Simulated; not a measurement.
# Calculated records

BaO (P6_3/mmc): relaxing the cell for a phonon run. It takes space group P6_3/mmc (No. 194, hexagonal). The conventional cell has a = 3.703 Å, b = 3.703 Å, c = 6.472 Å, α = 90.00°, β = 90.00°, γ = 120.00°. Nearest to Ba lie 6 O at 2.68 Å. Nearest to O lie 6 Ba at 2.68 Å. Farther neighbours and most contacts between anions are not listed. The calculation used DFT LDA, scalar-relativistic, plane waves, PAW, with cutoff 420 eV, 9×9×4 k-mesh, fixed occupations in one of its runs. The space group after relaxation (within 0.01 Å) is P6_3/mmc and the lattice constant a is 3.703 Å. The lattice constant b is 3.703 Å. The lattice constant c is 6.472 Å. The volume per atom is 19.2 Å³ and the gap on the k-mesh is 2.41 eV. It took 4 runs, 29 s in all on 4 threads of Arm Neoverse N1, shared host (the runs of this entry). The forces vanish by symmetry and the pressure is -0.001 GPa, within the tolerances set. The cell now holds 19.22 Å³/atom. The relaxation keeps the symmetry of its start, so it says nothing on stability against lower symmetry. Spin-orbit coupling is left out, which can matter for the heavy elements here.

[Hosts, paths, dates, database ids (printed as entryN), source tags and the programs' standing remarks are cut or masked in the printed files.]
